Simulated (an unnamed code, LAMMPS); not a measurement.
# A frame of liquid 54SiO2-18Na2O-14BaO-14ZnO (mol %) from 2500 K, run at 600 K (76 atoms): a short ab initio trajectory

Aim: follow a frame of liquid 54SiO2-18Na2O-14BaO-14ZnO (mol %) from 2500 K, run at 600 K (76 atoms) for a short time with forces from DFT, then look at structure and electrons in the last frame.

Calculated with the unnamed code; Kohn-Sham DFT, PBEsol, PAW (set soft_2), plane waves.

## 1. Set-up

The cell holds 76 atoms: 15 Si, 10 Na, 4 Ba, 4 Zn and 43 O. Its edges and angles: a = 10.338 Å, b = 10.338 Å, c = 10.338 Å, α = 90.0°, β = 90.0°, γ = 90.0°. 76 atoms (15 Si, 10 Na, 4 Ba, 4 Zn, 43 O) placed at random at 3.23 g/cm³, melted at 4000 K for 10 ps at fixed volume with the Morse and Coulomb pair potential with partial charges (Pedone, Malavasi, Menziani, Cormack and Segre, J. Phys. Chem. B 110, 11780 (2006)). Snapshot at the end of a hold of 10 ps at 2500 K and fixed volume.

Before any run, some limits are plain. The network of bonds at the start is that of the classical potential that made the cell, and needn't be the one that DFT or experiment would give. The cell was made at 2500 K but the dynamics is set to 600 K: the trajectory isn't one at 2500 K. The Brillouin zone is sampled at Γ only, in a cell whose shortest periodic width is 10 Å. No spin–orbit coupling is included, so levels derived from the heavy atoms are approximate.

## 2. The classical run that made the cell

A classical potential makes the cell.

This step: classical MD, Morse and Coulomb pair potential with partial charges (Pedone, Malavasi, Menziani, Cormack and Segre, J. Phys. Chem. B 110, 11780 (2006)) (LAMMPS 22 Jul 2025 - Update 4).

in.lmp

```
# melt-quench of Si15Na10Ba4Zn4O43
units metal
atom_style charge
boundary p p p
region box block 0 10.3383 0 10.3383 0 10.3383
create_box 5 box
mass 1 28.0850   # Si
mass 2 22.9898   # Na
mass 3 137.3270   # Ba
mass 4 65.3800   # Zn
mass 5 15.9990   # O
create_atoms 1 random 15 667492 NULL overlap 1.5 maxtry 2000
create_atoms 2 random 10 667499 NULL overlap 1.5 maxtry 2000
create_atoms 3 random 4 667506 NULL overlap 1.5 maxtry 2000
create_atoms 4 random 4 667513 NULL overlap 1.5 maxtry 2000
create_atoms 5 random 43 667520 NULL overlap 1.5 maxtry 2000
pair_style hybrid/overlay pedone 5.5 coul/long 8.0
pair_coeff * * coul/long
pair_coeff 1 5 pedone 0.340554 2.006700 2.100000 1   # Si-O
pair_coeff 2 5 pedone 0.023363 1.763867 3.006315 5   # Na-O
pair_coeff 3 5 pedone 0.065011 1.547596 3.393410 5   # Ba-O
pair_coeff 4 5 pedone 0.001221 3.150679 2.851850 1   # Zn-O
pair_coeff 5 5 pedone 0.042395 1.379316 3.618701 22   # O-O
set type 1 charge 2.4
set type 2 charge 0.6
set type 3 charge 1.2
set type 4 charge 1.2
set type 5 charge -1.2
kspace_style pppm 1.0e-4
neigh_modify delay 0 every 1 check yes
thermo_style custom step time temp pe press density
thermo_modify norm yes
timestep 0.002
thermo 100
# [... 18 lines left out ...]
compute msd all msd com yes
thermo 1250
fix md all nvt temp 2500 2500 0.2
run 5000 post no
print "== T2500: mean square displacement over the hold $(c_msd[4]:%.2f) A^2"
unfix md
uncompute msd
write_dump all custom T2500.dump id type xs ys zs modify sort id
```

Command:

```sh
> lmp -in in.lmp -log none -nocite
```

Numbers of over 12 decimals in the logs are rounded to 6 here.

The log of the run:

```text
LAMMPS (22 Jul 2025 - Update 4)
Created orthogonal box = (0 0 0) to (10.3383 10.3383 10.3383)
Created 15 atoms
Created 10 atoms
Created 4 atoms
Created 4 atoms
Created 43 atoms
PPPM initialization ...
  G vector (1/distance) = 0.37031856
  grid = 10 10 10
  estimated relative force accuracy = 8.6923392e-05
   Step          Time           Temp          PotEng         Press         Density
         0   0              0             -0.50773159     579353.41      3.2309605
        84   0.168          0             -12.712381     -3952.5021      3.2309605
Minimization stats:
  Stopping criterion = energy tolerance
  Energy initial, next-to-last, final =
    -0.507731592867754  -12.7113018886682  -12.7123809215555
  Force two-norm initial, final = 241.37223 1.7672155
  Iterations, force evaluations = 84 112
   Step          Time           Temp          PotEng         Press         Density
         0   0              4000          -12.712381      33532.505      3.2309605
       500   1              2067.6108     -12.416942      36159.746      3.2309605
      1000   2              2041.4905     -12.48083       29198.358      3.2309605
   Step          Time           Temp          PotEng         Press         Density
      1000   2              2041.4905     -12.48083       29198.358      3.2309605
      1666   3.332          4290.5906     -12.106487      44117.081      3.2309605
      2499   4.998          3571.7958     -12.154052      27041.592      3.2309605
      3332   6.664          4152.1351     -12.126538      67927.112      3.2309605
      4165   8.33           3815.234      -12.057251      71302.12       3.2309605
      4998   9.996          3414.693      -12.077343      12323.175      3.2309605
      5831   11.662         3840.7682     -12.158332      17421.379      3.2309605
[... 1 line left out ...]
   Step          Time           Temp          PotEng         Press         Density
[... 5 lines left out ...]
   Step          Time           Temp          PotEng         Press         Density
[... 2 lines left out ...]
     12500   25             2599.2479     -12.442403      34782.888      3.2309605
     13750   27.5           2725.0706     -12.456586      27383.678      3.2309605
     15000   30             2276.4666     -12.43789       26834.412      3.2309605
     16000   32             2449.0681     -12.472796      29662.563      3.2309605
== T2500: mean square displacement over the hold 17.63 A^2
```

## 3. Dynamics started at 600 K

A Nosé–Hoover thermostat steers the temperature while disturbing the dynamics little. The time step is 1.0 fs.

input.yaml

```yaml
crystal:
  lattice:
    - [10.3383, 0.0, 0.0]
    - [0.0, 10.3383, 0.0]
    - [0.0, 0.0, 10.3383]
  atoms:
    - { symbol: Si, position: [0.74269, 0.95358, 0.08312] }
    - { symbol: Si, position: [0.48187, 0.12366, 0.09986] }
    - { symbol: Si, position: [0.74708, 0.97327, 0.80615] }
    - { symbol: Si, position: [0.38446, 0.60962, 0.09665] }
    - { symbol: Si, position: [0.01146, 0.60496, 0.58618] }
    - { symbol: Si, position: [0.26252, 0.91452, 0.05432] }
    - { symbol: Si, position: [0.53156, 0.13738, 0.39357] }
    - { symbol: Si, position: [0.43951, 0.93884, 0.77908] }
    - { symbol: Si, position: [0.30623, 0.46582, 0.81738] }
    - { symbol: Si, position: [0.96244, 0.4746, 0.09015] }
    - { symbol: Si, position: [0.9185, 0.4045, 0.78528] }
    - { symbol: Si, position: [0.01662, 0.88993, 0.54776] }
    - { symbol: Si, position: [0.73428, 0.64046, 0.47532] }
    - { symbol: Si, position: [0.23169, 0.0417, 0.37547] }
    - { symbol: Si, position: [0.9086, 0.13884, 0.62398] }
    - { symbol: Na, position: [0.33921, 0.32564, 0.08181] }
    - { symbol: Na, position: [0.59102, 0.90981, 0.55259] }
    - { symbol: Na, position: [0.52433, 0.48131, 0.26529] }
    - { symbol: Na, position: [0.84114, 0.37249, 0.39594] }
    - { symbol: Na, position: [0.70868, 0.23088, 0.95228] }
    - { symbol: Na, position: [0.01614, 0.89635, 0.2583] }
    - { symbol: Na, position: [0.26134, 0.09606, 0.63453] }
    - { symbol: Na, position: [0.09836, 0.33431, 0.53266] }
    - { symbol: Na, position: [0.14761, 0.50871, 0.26849] }
    - { symbol: Na, position: [0.55122, 0.7997, 0.20867] }
    - { symbol: Ba, position: [0.31451, 0.69083, 0.50413] }
    - { symbol: Ba, position: [0.08238, 0.15938, 0.9682] }
    - { symbol: Ba, position: [0.62279, 0.6343, 0.85027] }
    - { symbol: Ba, position: [0.03086, 0.70653, 0.8701] }
    - { symbol: Zn, position: [0.82382, 0.0554, 0.37428] }
    - { symbol: Zn, position: [0.55836, 0.40992, 0.60428] }
    - { symbol: Zn, position: [0.4218, 0.25452, 0.81715] }
    - { symbol: Zn, position: [0.8358, 0.69084, 0.19191] }
    - { symbol: O, position: [0.20736, 0.53188, 0.73885] }
    - { symbol: O, position: [0.19629, 0.00091, 0.2393] }
    - { symbol: O, position: [0.64233, 0.71156, 0.58927] }
    - { symbol: O, position: [0.15031, 0.14725, 0.45227] }
    - { symbol: O, position: [0.61815, 0.01947, 0.4028] }
    - { symbol: O, position: [0.35368, 0.51648, 0.21515] }
    - { symbol: O, position: [0.95598, 0.27637, 0.69082] }
    - { symbol: O, position: [0.89634, 0.6516, 0.49173] }
    - { symbol: O, position: [0.08265, 0.32512, 0.15743] }
    - { symbol: O, position: [0.59907, 0.99124, 0.06826] }
    - { symbol: O, position: [0.10356, 0.55488, 0.47308] }
    - { symbol: O, position: [0.93889, 0.53208, 0.69602] }
    - { symbol: O, position: [0.23952, 0.30843, 0.89198] }
    - { symbol: O, position: [0.33447, 0.05218, 0.06783] }
    - { symbol: O, position: [0.37759, 0.06691, 0.39219] }
    - { symbol: O, position: [0.75839, 0.10405, 0.72226] }
    - { symbol: O, position: [0.6825, 0.49273, 0.48473] }
    - { symbol: O, position: [0.51378, 0.20589, 0.22991] }
    - { symbol: O, position: [0.34701, 0.51036, 0.9668] }
    - { symbol: O, position: [0.8008, 0.04344, 0.1979] }
    - { symbol: O, position: [0.41948, 0.41882, 0.74104] }
    - { symbol: O, position: [0.98553, 0.02015, 0.65547] }
    - { symbol: O, position: [0.60312, 0.93247, 0.768] }
    - { symbol: O, position: [0.39735, 0.85977, 0.64683] }
    - { symbol: O, position: [0.38599, 0.86657, 0.90069] }
    - { symbol: O, position: [0.52905, 0.66146, 0.09687] }
    - { symbol: O, position: [0.87552, 0.90375, 0.47855] }
    - { symbol: O, position: [0.11434, 0.9128, 0.0062] }
    - { symbol: O, position: [0.78735, 0.01694, 0.94575] }
    - { symbol: O, position: [0.97733, 0.42717, 0.9335] }
    - { symbol: O, position: [0.13011, 0.90913, 0.45934] }
    - { symbol: O, position: [0.77271, 0.4028, 0.85112] }
    - { symbol: O, position: [0.84173, 0.86771, 0.7374] }
    - { symbol: O, position: [0.52878, 0.24186, 0.49677] }
    - { symbol: O, position: [0.81808, 0.49361, 0.16069] }
    - { symbol: O, position: [0.29591, 0.7737, 0.11015] }
    - { symbol: O, position: [0.99419, 0.61455, 0.12062] }
    - { symbol: O, position: [0.4964, 0.23193, 0.98981] }
    - { symbol: O, position: [0.85548, 0.19456, 0.49678] }
    - { symbol: O, position: [0.38942, 0.07917, 0.78502] }
    - { symbol: O, position: [0.70434, 0.67637, 0.33797] }
    - { symbol: O, position: [0.80406, 0.81162, 0.05278] }
    - { symbol: O, position: [0.05455, 0.75227, 0.61732] }
kpoints:
  mp_grid: { grid: [1, 1, 1] }
hamiltonian:
  xc: pbesol
scf:
  occupations: { method: fermi_dirac, width: 0.025 }
output:
  forces: true
md:
  timestep: 1.0
  n_steps: 277
  ensemble: nvt_nose_hoover
  temperature: 600
  initial_velocities: maxwell_boltzmann
  seed: 5532
```

Command:

```sh
> dft run input.yaml --threads 4 --pin off --max-ram 8192MiB --backend cpu --events-out ev --progress --plain --runs-dir out
```

The log of the run:

```text
Warning: md: disabling space-group detection — thermal motion breaks the input geometry's symmetry, so no spatial operation reduces the k-mesh or symmetrises the density; time reversal is kept, so that k and −k are solved as one point where they differ and the mesh holds both, and exact exchange and, on two spinor components, a DFT+U term hold to it where the run has them: [...]
Engine: dft, aarch64-unknown-linux-gnu
Pseudopotentials: kind: paw
Pseudopotential: Si, paw, valence charge 4, recommended cutoff 420 eV (normal), Si.paw
Pseudopotential: Na, paw, valence charge 9, recommended cutoff 420 eV (normal), Na.paw
Pseudopotential: Ba, paw, valence charge 10, recommended cutoff 420 eV (normal), Ba.paw
Pseudopotential: Zn, paw, valence charge 12, recommended cutoff 420 eV (normal), Zn.paw
Pseudopotential: O, paw, valence charge 6, recommended cutoff 420 eV (normal), O.paw
Functional definition: PBEsol
  exchange = pbesol_x
  correlation = pbesol_c
Crystal: 76 atoms, lattice volume = 1104.962 Å³
Basis set: ecut = 420 eV, 21631 PW (Γ), exchange–correlation on 144×144×144 points (8 copies of the dense FFT grid, shifted against one another)
Bands: 324, of which v1, the nominal top of the filled ones, is band 248 counted from 1 (247 counted from 0)
Symmetry: 1 space group operations
k-points: 1
Non-local potential: Si, projectors of the file, l = 0: 2, l = 1: 2, l = 2: 2
Non-local potential: Na, projectors of the file, l = 0: 3, l = 1: 2, l = 2: 1
Non-local potential: Ba, projectors of the file, l = 0: 3, l = 1: 2, l = 2: 2, l = 3: 2
Non-local potential: Zn, projectors of the file, l = 0: 2, l = 1: 2, l = 2: 3, l = 3: 1
Non-local potential: O, projectors of the file, l = 0: 2, l = 1: 2, l = 2: 1
PAW form: soft (Blöchl's): semilocal exchange-correlation on the pseudo side does not see the compensation charge
PAW frozen core: Si, regenerated for the run's functional, and the local potential with it (the file was generated under x = pbe(κ = 0.804, μ = 0.219515), c = pbe(β = 0.066725))
PAW frozen core: Na, regenerated for the run's functional, and the local potential with it (the file was generated under x = pbe(κ = 0.804, μ = 0.219515), c = pbe(β = 0.066725))
PAW frozen core: Ba, regenerated for the run's functional, and the local potential with it (the file was generated under x = pbe(κ = 0.804, μ = 0.219515), c = pbe(β = 0.066725))
PAW frozen core: Zn, regenerated for the run's functional, and the local potential with it (the file was generated under x = pbe(κ = 0.804, μ = 0.219515), c = pbe(β = 0.066725))
PAW frozen core: O, regenerated for the run's functional, and the local potential with it (the file was generated under x = pbe(κ = 0.804, μ = 0.219515), c = pbe(β = 0.066725))
PAW one-centre angular grid: Si, 110 points (default); XC on 64 Gauss nodes
PAW one-centre angular grid: Na, 110 points (default); XC on 64 Gauss nodes
PAW one-centre angular grid: Ba, 194 points (default); XC on 64 Gauss nodes
PAW one-centre angular grid: Zn, 590 points (default); XC on 64 Gauss nodes
PAW one-centre angular grid: O, 110 points (default); XC on 64 Gauss nodes
Initial density: superposition of atomic densities (neutral atoms: chi_scale 0, normalization atom), corrected by the library's trained network
Initial wavefunctions: pseudopotential atomic-orbital guess
Functional: x = pbesol(κ = 0.804, μ = 0.123457), c = pbesol(β = 0.046)
SCF iter   1: F=—  HF=-84825.491305 eV  |F-HF|=—  |Δ(HF+E_count)|=         —  Δρ=1.16e-2  dr2=1.26e0  ethr=1.77e-3  ⟨swp⟩=6.0  Hψ=1447  notcnv=0  defer=55
preconditioner: auto → Resta (q_TF=auto, 2.387 Å⁻¹)  ε∞=3.4  [insulator: Δε(μ)=1.118 eV  Ē_g=15.544 eV  σ=0.025 eV  W_gap=1.00  n_scr=250 (ndim 8)  ℏωp=24.2 eV  f_vac=0.141  D(μ)=0.00/eV (n_scr^D=0)  ε∞_Penn≈3.4]
[...]
md step     5: t =     5.00 fs  T =  1112.4 K  F+E_penalty+E_count = -84830.15163708 eV  E_kin = 10.783987 eV  conserved = -84819.36342688 eV  (5 SCF iters)
md step     7: t =     7.00 fs  T =  1381.9 K  F+E_penalty+E_count = -84832.78668340 eV  E_kin = 13.396805 eV  conserved = -84819.37253810 eV  (4 SCF iters)
md step     9: t =     9.00 fs  T =  1568.9 K  F+E_penalty+E_count = -84834.63266285 eV  E_kin = 15.209809 eV  conserved = -84819.37517128 eV  (4 SCF iters)
md step    11: t =    11.00 fs  T =  1649.7 K  F+E_penalty+E_count = -84835.46790861 eV  E_kin = 15.993104 eV  conserved = -84819.37405696 eV  (4 SCF iters)
md step    13: t =    13.00 fs  T =  1631.0 K  F+E_penalty+E_count = -84835.35913875 eV  E_kin = 15.811307 eV  conserved = -84819.37095385 eV  (5 SCF iters)
md step    15: t =    15.00 fs  T =  1539.2 K  F+E_penalty+E_count = -84834.55837116 eV  E_kin = 14.921356 eV  conserved = -84819.36570807 eV  (4 SCF iters)
md step    17: t =    17.00 fs  T =  1419.3 K  F+E_penalty+E_count = -84833.49446386 eV  E_kin = 13.759880 eV  conserved = -84819.35761191 eV  (5 SCF iters)
md step    19: t =    19.00 fs  T =  1331.3 K  F+E_penalty+E_count = -84832.74718987 eV  E_kin = 12.905822 eV  conserved = -84819.35224669 eV  (4 SCF iters)
md step    21: t =    21.00 fs  T =  1313.9 K  F+E_penalty+E_count = -84832.70169345 eV  E_kin = 12.737877 eV  conserved = -84819.35518205 eV  (6 SCF iters)
md step    23: t =    23.00 fs  T =  1358.3 K  F+E_penalty+E_count = -84833.26814013 eV  E_kin = 13.167755 eV  conserved = -84819.35998082 eV  (4 SCF iters)
md step    25: t =    25.00 fs  T =  1429.5 K  F+E_penalty+E_count = -84834.11641162 eV  E_kin = 13.858090 eV  conserved = -84819.36899520 eV  (5 SCF iters)
[...]
md step   269: t =   269.00 fs  T =   720.2 K  F+E_penalty+E_count = -84843.80132839 eV  E_kin = 6.981538 eV  conserved = -84819.38549928 eV  (4 SCF iters)
md step   271: t =   271.00 fs  T =   757.5 K  F+E_penalty+E_count = -84844.24069344 eV  E_kin = 7.343120 eV  conserved = -84819.38775485 eV  (5 SCF iters)
md step   273: t =   273.00 fs  T =   791.2 K  F+E_penalty+E_count = -84844.64974636 eV  E_kin = 7.670510 eV  conserved = -84819.39025460 eV  (4 SCF iters)
md step   275: t =   275.00 fs  T =   806.3 K  F+E_penalty+E_count = -84844.88019546 eV  E_kin = 7.816674 eV  conserved = -84819.39252661 eV  (4 SCF iters)
md step   277: t =   277.00 fs  T =   790.2 K  F+E_penalty+E_count = -84844.80781700 eV  E_kin = 7.661017 eV  conserved = -84819.39337104 eV  (8 SCF iters)
SCF converged after 8 iterations
Free energy (F): -84844.807817 eV
Harris-Foulkes:  -84844.807817 eV  (|F-HF|=8.42e-8)
Internal energy: -84844.807817 eV  (E = F + TS)
E sigma→0 (E₀):  -84844.807817 eV
Fermi energy:    5.743460 eV
--- Per-component energies (eV) ---
  E_band       = -3194.329003
  E_kinetic    = 10675.130052
  E_local      = -43730.208216  (includes V_loc(G=0)·N_el)
  E_nonlocal   = 6315.715624
  E_hartree    = 16649.904803
  E_xc         = -5574.550163
  E_vxc        = -6007.731278  (∫ρ·V_xc dr)
  E_paw        = -44332.503150  (= ΣΔE_a)
  E_vpaw       = -3747.152234  (= ΣTr[D̂ρ^β])
  E_aug_tail   = 0.105527  (compensation charges beyond the density's cutoff)
  E_ewald      = -24854.735174
  E_core_change = 6.332880  (= ΣΔE_core)
  E_smearing   = -0.000000  (= −TS)
  E_closure    = 0.000000  (closes the sum)
  Σ components = -84844.807817   (vs F -84844.807817, Δ=0.00e0)
--- Forces (eV/Å), atoms counted from 1 ---
  atom   1  Si    -0.18558025     1.47416885     1.68374825
  atom   2  Si     0.55349213    -0.92457837     1.48537056
  atom   3  Si    -1.25153932    -2.52794726    -1.22246979
  atom   4  Si     2.15618214    -1.88467772     1.27544625
  atom   5  Si    -0.26350118    -0.50289296     0.27370263
  atom   6  Si     0.57229497     0.39505456     0.91225915
  atom   7  Si     0.12727763     2.41303305     1.85083083
  atom   8  Si    -0.34807367     2.22291919    -0.03016876
  atom   9  Si     2.38277337    -1.30638390     0.09823172
  atom  10  Si    -1.78072830    -1.52342083    -0.00169457
  atom  11  Si    -1.27949147     1.08958272     1.92369596
  atom  12  Si    -4.46255408     0.51728039    -0.00247971
  atom  13  Si     1.28137703    -0.48647560     5.83651736
  atom  14  Si     0.35878798    -0.16805902    -0.31151510
[...]
atom  75  O     -0.03699096    -1.64505157     0.68190270
  atom  76  O      0.31815494    -0.82836119    -0.21158447
  max |Σ_I F_I| component: 1.98e-4 eV/Å
--- MD trajectory: 277 steps, t = 0.0 → 277.0 fs ---
  final state: T = 790.2 K   F+E_penalty+E_count = -84844.80781700 eV   E_kin = 7.661017 eV
  conserved energy: peak-to-peak 6.328e-2 eV (8.326e-4 eV/atom) over 277.0 fs
```

The job ended after 23 min (4 threads of Arm Neoverse V2, shared host; peak memory 1.5 GiB).

The program notes that it switched symmetry off.

The trajectory, sampled:

```
time (fs)  T (K)  potential (meV/atom)  conserved (meV/atom)
      0.0    600                   0.0                  0.00
     18.0   1368                -103.9                 -0.31
     37.0   1378                -125.1                 -0.45
     55.0   1461                -158.0                 -0.43
     74.0   1374                -167.0                 -0.60
     92.0   1278                -173.1                 -0.56
    111.0   1233                -188.9                 -0.63
    129.0   1133                -195.0                 -0.63
    148.0    992                -195.2                 -0.63
    166.0    971                -207.8                 -0.62
    185.0    908                -215.4                 -0.71
    203.0    764                -210.6                 -0.64
    222.0    933                -245.0                 -0.78
    240.0    841                -245.4                 -0.73
    259.0    721                -240.7                 -0.76
    277.0    790                -258.7                 -0.83
```

Mean square displacement from the first frame to the last: Si 0.21 Å², Na 0.96 Å², Ba 0.22 Å², Zn 0.54 Å², O 0.50 Å².

(Continued in part 2 of 3.)

[Logs are printed without paths, hosts, clocks, repeated set-up lines and the standing remarks that a program may print on its own settings, such as how far it seeks lower states.]

[Hosts, paths, dates, database ids (printed as entryN), source tags and the programs' standing remarks are cut or masked in the printed files.]
